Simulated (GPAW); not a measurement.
# GdAl2: which magnetic order is lowest, part 2 of 2

A self-consistent run ends on one state, which hangs on the start. Several orders of GdAl2 are started in GPAW and their energies compared.

GPAW 26.7.0; PBE with U = 6 eV on Gd f; plane waves with GPAW's PAW setups, scalar-relativistic.

So far, largest spin moment in the augmentation sphere (μB): step 2 (run 1 (ferro ++)) 7.07; step 3 (start 2: antiferro +-) 7.02.

## (4) Run 3 (antiferro q=(0,1/2,1/2) +-+-)

An opposed order shows whether the pairs that it reverses prefer unlike signs.

The cell is doubled to 12 atoms to hold this order. Its mesh is chosen so that both cells sample the same points.

Input file order3.py:

```python
import json
import numpy as np
from ase import Atoms
from ase.parallel import paropen, parprint
from gpaw import GPAW

atoms = Atoms(['Gd', 'Gd', 'Gd', 'Gd', 'Al', 'Al', 'Al', 'Al', 'Al', 'Al', 'Al', 'Al'],
    cell=[[0.0, 3.94219391, 3.94219391],
         [7.88438782, 0.0, 7.88438782],
         [7.88438782, 3.94219391, 3.94219391]],
    scaled_positions=[[0.5, 0.0, 0.5],
         [0.5, 0.5, 0.5],
         [0.75, 0.0, 0.75],
         [0.75, 0.5, 0.75],
         [0.125, 0.0, 0.125],
         [0.125, 0.5, 0.125],
         [0.625, 0.0, 0.125],
         [0.625, 0.5, 0.125],
         [0.125, 0.25, 0.125],
         [0.125, 0.75, 0.125],
         [0.125, 0.75, 0.625],
         [0.125, 0.25, 0.625]],
    pbc=True,
    magmoms=[7.0, -7.0, 7.0, -7.0, 0.0, 0.0, 0.0, 0.0, 0.0, 0.0, 0.0, 0.0])
atoms.calc = GPAW(mode={'name': 'pw', 'ecut': 700},
    xc='PBE',
    kpts={'size': (8, 4, 8), 'gamma': True},
    occupations={'name': 'fermi-dirac', 'width': 0.05},
    convergence={'density': 1e-05, 'energy': 1e-05},
    maxiter=200,
    setups={'Gd': ':f,6.0'},
    symmetry={'tolerance': 1e-4},
    txt='order3.txt')
e = atoms.get_potential_energy(force_consistent=True)
res = {'free_energy': e, 'energy_sigma0': atoms.get_potential_energy(), 'fermi_energy': atoms.calc.get_fermi_level()}
res['moments'] = atoms.get_magnetic_moments().tolist()
res['total'] = atoms.get_magnetic_moment()
parprint('site moments (muB):', np.round(res['moments'], 3))
parprint(f"total moment: {res['total']:.3f} muB")
parprint(f'free energy: {e:.6f} eV')
atoms.calc.write('order3.gpw')
with paropen('results.json', 'w') as f:
    json.dump(res, f)
```

Command:

```sh
OMP_NUM_THREADS=1 mpirun -n 4 gpaw python order3.py > order3.log
```

The log of the run:

```text
UserWarning: The angles between your unit-cell vectors are 30.0, 54.7 and 60.0 degrees.  Results may be wrong!  Please Niggli-reduce your unit-cell so that the angles are closer to 90 degrees:

  from ase.build import niggli_reduce
  niggli_reduce(atoms)

UserWarning: The angles between your unit-cell vectors are 30.0, 54.7 and 60.0 degrees.  Results may be wrong!  Please Niggli-reduce your unit-cell so that the angles are closer to 90 degrees:

  from ase.build import niggli_reduce
  niggli_reduce(atoms)

[...]
maximum number of iterations: 200

SCF iterations
|iter     |      energy | eigst |  dens |  magmom |
|---------|-------------|-------|-------|---------|
|iter:   1|       0s | -120.922736 | +1.73 |       |  +0.0000|
|iter:   2|     147s | -100.833618 | +0.45 | -0.52 |  -0.0000|
|iter:   3|     288s |  -96.227121 | -0.08 | -0.98 |  -0.0000|
|iter:   4|     430s |  -90.741399 | +0.41 | -1.05 |  +0.0000|
|iter:   5|     570s |  -91.864365 | +0.54 | -1.21 |  +0.0000|
|iter:   6|     719s |  -91.733596 | -0.57 | -1.20 |  +0.0000|
|iter:   7|     866s |  -91.498903 | -0.95 | -1.37 |  -0.0000|
|iter:   8|    1020s |  -91.438158 | -2.06 | -1.46 |  -0.0000|
```

Elapsed: 24 min, on 4 MPI ranks of Intel Xeon 6975P-C (Granite Rapids), shared host; peak memory 5.4 GiB.

The program warns that the cell vectors are strongly skewed. A reduced cell would be the safer input.

The run was cut off at its time limit.

The skewed cell forces a large grid; a reduced cell would run far faster.

## (5) Run 4 (antiferro q=(0,0,1/2) +--+)

An opposed order shows whether the pairs that it reverses prefer unlike signs.

The cell is doubled to 12 atoms to hold this order. Its mesh is chosen so that both cells sample the same points.

Input file order4.py:

```python
import json
import numpy as np
from ase import Atoms
from ase.parallel import paropen, parprint
from gpaw import GPAW

atoms = Atoms(['Gd', 'Gd', 'Gd', 'Gd', 'Al', 'Al', 'Al', 'Al', 'Al', 'Al', 'Al', 'Al'],
    cell=[[0.0, 3.94219391, 3.94219391],
         [3.94219391, 0.0, 3.94219391],
         [7.88438782, 7.88438782, 0.0]],
    scaled_positions=[[0.5, 0.5, 0.25],
         [0.5, 0.5, 0.75],
         [0.75, 0.75, 0.375],
         [0.75, 0.75, 0.875],
         [0.125, 0.125, 0.0625],
         [0.125, 0.125, 0.5625],
         [0.625, 0.125, 0.0625],
         [0.625, 0.125, 0.5625],
         [0.125, 0.625, 0.0625],
         [0.125, 0.625, 0.5625],
         [0.125, 0.125, 0.3125],
         [0.125, 0.125, 0.8125]],
    pbc=True,
    magmoms=[7.0, -7.0, -7.0, 7.0, 0.0, 0.0, 0.0, 0.0, 0.0, 0.0, 0.0, 0.0])
atoms.calc = GPAW(mode={'name': 'pw', 'ecut': 700},
    xc='PBE',
    kpts={'size': (8, 8, 4), 'gamma': True},
    occupations={'name': 'fermi-dirac', 'width': 0.05},
    convergence={'density': 1e-05, 'energy': 1e-05},
    maxiter=200,
    setups={'Gd': ':f,6.0'},
    symmetry={'tolerance': 1e-4},
    txt='order4.txt')
e = atoms.get_potential_energy(force_consistent=True)
res = {'free_energy': e, 'energy_sigma0': atoms.get_potential_energy(), 'fermi_energy': atoms.calc.get_fermi_level()}
res['moments'] = atoms.get_magnetic_moments().tolist()
res['total'] = atoms.get_magnetic_moment()
parprint('site moments (muB):', np.round(res['moments'], 3))
parprint(f"total moment: {res['total']:.3f} muB")
parprint(f'free energy: {e:.6f} eV')
atoms.calc.write('order4.gpw')
with paropen('results.json', 'w') as f:
    json.dump(res, f)
```

Command:

```sh
OMP_NUM_THREADS=1 mpirun -n 4 gpaw python order4.py > order4.log
```

The log of the run:

```text
site moments (muB): [ 7.014 -7.014 -7.014  7.014 -0.01   0.01  -0.01   0.01  -0.01   0.01
 -0.     0.   ]
total moment: 0.000 muB
free energy: -90.651553 eV

--- order4.txt ---
Input parameters:
  mode=PW(ecut=700),
  convergence={'density': 1e-05, 'energy': 1e-05},
  kpts=MonkhorstPack(size=(8, 8, 4), gamma=True),
  maxiter=200,
  occupations=Occupations(name='fermi-dirac', width=0.05),
  setups={'Gd': ':f,6.0'},
[...]
|         45 |         6.880 |     1.000 |         6.880 |     1.000 |
[...]
|         55 |        11.114 |     0.000 |        11.114 |     0.000 |
|         56 |        11.237 |     0.000 |        11.237 |     0.000 |
|         57 |        11.569 |     0.000 |        11.568 |     0.000 |
|        ... |               |           |               |           |
|         61 |        12.056 |     0.000 |        12.056 |     0.000 |

No gap
No difference between direct/indirect transitions


[key lines of the parts left out:]
Free energy:     -90.651553
Converged in 21 steps
dipole moment: (-30.486733, -30.486733, -30.491844)  # |e|*Ang
Fermi level: 8.455
```

It took 24 min on 4 MPI ranks; peak memory 3.6 GiB.

Read from the output:

```yaml
magnetization: 0 μB
final_state: antiferromagnetic
largest_moment: 7.014 μB
```

It lies 41.9 meV a seeded atom over the first start, and its largest moment is 7.01 μB against 7.07 μB.

## (6) Run 5 (antiferro q=(0,0,1/2) +-+-)

Another pattern of signs weighs the neighbour shells otherwise.

This order needs a doubled cell of 12 atoms. Its mesh is chosen so that both cells sample the same points.

order5.py is the script of step 5 with these lines changed:

```diff
@@ -23,3 +23,3 @@
     pbc=True,
-    magmoms=[7.0, -7.0, -7.0, 7.0, 0.0, 0.0, 0.0, 0.0, 0.0, 0.0, 0.0, 0.0])
+    magmoms=[7.0, -7.0, 7.0, -7.0, 0.0, 0.0, 0.0, 0.0, 0.0, 0.0, 0.0, 0.0])
 atoms.calc = GPAW(mode={'name': 'pw', 'ecut': 700},
@@ -32,3 +32,3 @@
     symmetry={'tolerance': 1e-4},
-    txt='order4.txt')
+    txt='order5.txt')
 e = atoms.get_potential_energy(force_consistent=True)
@@ -40,3 +40,3 @@
 parprint(f'free energy: {e:.6f} eV')
-atoms.calc.write('order4.gpw')
+atoms.calc.write('order5.gpw')
 with paropen('results.json', 'w') as f:
```

Command:

```sh
OMP_NUM_THREADS=1 mpirun -n 4 gpaw python order5.py > order5.log
```

The log of the run:

```text
site moments (muB): [ 7.057 -7.057  7.057 -7.057 -0.    -0.    -0.    -0.    -0.    -0.
 -0.021  0.021]
total moment: -0.000 muB
free energy: -90.753070 eV

--- order5.txt ---
Input parameters:
  mode=PW(ecut=700),
  convergence={'density': 1e-05, 'energy': 1e-05},
  kpts=MonkhorstPack(size=(8, 8, 4), gamma=True),
  maxiter=200,
  occupations=Occupations(name='fermi-dirac', width=0.05),
  setups={'Gd': ':f,6.0'},
[...]
|         45 |         6.838 |     1.000 |         6.838 |     1.000 |
[...]
|         55 |        11.296 |     0.000 |        11.296 |     0.000 |
|         56 |        11.296 |     0.000 |        11.297 |     0.000 |
|         57 |        11.563 |     0.000 |        11.563 |     0.000 |
|        ... |               |           |               |           |
|         61 |        12.216 |     0.000 |        12.226 |     0.000 |

No gap
No difference between direct/indirect transitions


[key lines of the parts left out:]
Free energy:     -90.753070
Converged in 22 steps
dipole moment: (-30.504163, -30.504163, -30.476377)  # |e|*Ang
Fermi level: 8.445
```

It took 24 min on 4 MPI ranks; peak memory 3.6 GiB.

Read from the output:

| Quantity | Value |
| --- | --- |
| magnetization | 0 μB |
| final state | antiferromagnetic |
| largest moment | 7.057 μB |

It lies 16.5 meV a seeded atom over the first start, and its largest moment is 7.06 μB against 7.07 μB.

## (7) Run 6 (no spin polarisation)

This run holds no moments, which gives a state to set the others against.

Input file nospin.py:

```python
import json
import numpy as np
from ase import Atoms
from ase.parallel import paropen, parprint
from gpaw import GPAW

atoms = Atoms(['Gd', 'Gd', 'Al', 'Al', 'Al', 'Al'],
    cell=[[0.0, 3.94219391, 3.94219391],
         [3.94219391, 0.0, 3.94219391],
         [3.94219391, 3.94219391, 0.0]],
    scaled_positions=[[0.5, 0.5, 0.5],
         [0.75, 0.75, 0.75],
         [0.125, 0.125, 0.125],
         [0.625, 0.125, 0.125],
         [0.125, 0.625, 0.125],
         [0.125, 0.125, 0.625]],
    pbc=True)
atoms.calc = GPAW(mode={'name': 'pw', 'ecut': 700},
    xc='PBE',
    kpts={'size': (8, 8, 8), 'gamma': True},
    occupations={'name': 'fermi-dirac', 'width': 0.05},
    convergence={'density': 1e-05, 'energy': 1e-05},
    maxiter=200,
    setups={'Gd': ':f,6.0'},
    symmetry={'tolerance': 1e-4},
    txt='nospin.txt')
e = atoms.get_potential_energy(force_consistent=True)
res = {'free_energy': e, 'energy_sigma0': atoms.get_potential_energy(), 'fermi_energy': atoms.calc.get_fermi_level()}
parprint(f'free energy: {e:.6f} eV')
atoms.calc.write('nospin.gpw')
with paropen('results.json', 'w') as f:
    json.dump(res, f)
```

Command:

```sh
OMP_NUM_THREADS=1 mpirun -n 4 gpaw python nospin.py > nospin.log
```

The log of the run:

```text
free energy: -21.907113 eV

--- nospin.txt ---
Input parameters:
  mode=PW(ecut=700),
  convergence={'density': 1e-05, 'energy': 1e-05},
  kpts=MonkhorstPack(size=(8, 8, 8), gamma=True),
  maxiter=200,
  occupations=Occupations(name='fermi-dirac', width=0.05),
  setups={'Gd': ':f,6.0'},
  symmetry=Symmetry(tolerance=0.0001),
  xc=XC(name='PBE')

Diagonalizing LCAO Hamiltonian
Converting LCAO to pw mode

[...]
|          0 |       -33.017 |     2.000 |
|        ... |               |           |
|         18 |         7.584 |     2.000 |
|         19 |         7.770 |     2.000 |
|         20 |         7.770 |     2.000 |
|         21 |         7.770 |     2.000 |
[...]
|         29 |        11.809 |     0.000 |
|         30 |        11.809 |     0.000 |
|         31 |        11.809 |     0.000 |
|         32 |        12.115 |     0.000 |

No gap
No difference between direct/indirect transitions

[key lines of the parts left out:]
Free energy:     -21.907113
Converged in 29 steps
dipole moment: (-15.594160, -15.594160, -15.594160)  # |e|*Ang
Fermi level: 8.188
```

Wall time 91 s (4 MPI ranks); peak memory 1.1 GiB; 6.1 min of CPU time.

Numbers from this step:

```
final state : non-magnetic (no spin polarisation)
```

It lies 11751 meV a seeded atom over the first start.

## (8) The states side by side

These are free energies at a smearing of 0.05 eV, so its entropy term is in the differences. They are divided by the number of seeded atoms, so that cells of unlike size compare. Wavevectors q in the names are fractions of the reciprocal vectors of the first run's cell.

Orders:

| start | final state | typed order kept | energy over the lowest (meV a seeded atom) | largest site moment (μB) | net moment (μB a primitive cell) | mesh matched | CPU time (s) |
| --- | --- | --- | --- | --- | --- | --- | --- |
| ferro ++ | ferromagnetic | yes | 0 | 7.067 | 14.94 | yes | 637.8 |
| antiferro +- | antiferromagnetic | yes | 38.17 | 7.018 | 0 | yes | 512.2 |
| antiferro q=(0,0,1/2) +--+ | antiferromagnetic | yes | 41.9 | 7.014 | 0 | yes | 5681 |
| antiferro q=(0,0,1/2) +-+- | antiferromagnetic | yes | 16.52 | 7.057 | 0 | yes | 5847 |
| no spin polarisation | non-magnetic | - | 11751 | 0 | 0 | yes | 364.1 |

## (9) Summary of results

```
lowest state found                      : ferromagnetic (typed ferro ++)
largest site moment                     : 7.07 μB
next state                              : antiferromagnetic, 16.5 meV a seeded atom higher
run without spin seeds, over the lowest : 11751 meV a seeded atom
```

The lowest state found is ferromagnetic, reached from the start ferro ++, with moments up to 7.07 μB. The next state costs 17 meV a seeded atom. 1 start gave no converged result and is missing from the ranking; a lower order may hide there. Under a U a spinless open shell is left with part-filled orbitals, which the U penalises, so its energy is no clean measure of what the moments gain. This is the lowest of 5 finished starts, no proof of the ground state. The f shell is half filled, so the spin-only picture is fair.

[Logs and program files are shortened in this print: banners, set-up blocks, solver, clock and traceback lines can be left out without a mark of their own.]

[Logs are printed without paths, hosts, clocks, repeated set-up lines and the standing remarks that a program may print on its own settings, such as how far it seeks lower states.]

[Hosts, paths, dates, database ids (printed as entryN), source tags and the programs' standing remarks are cut or masked in the printed files.]

[Where a cell is said to come from a database of computed structures, the database is the Materials Project.]
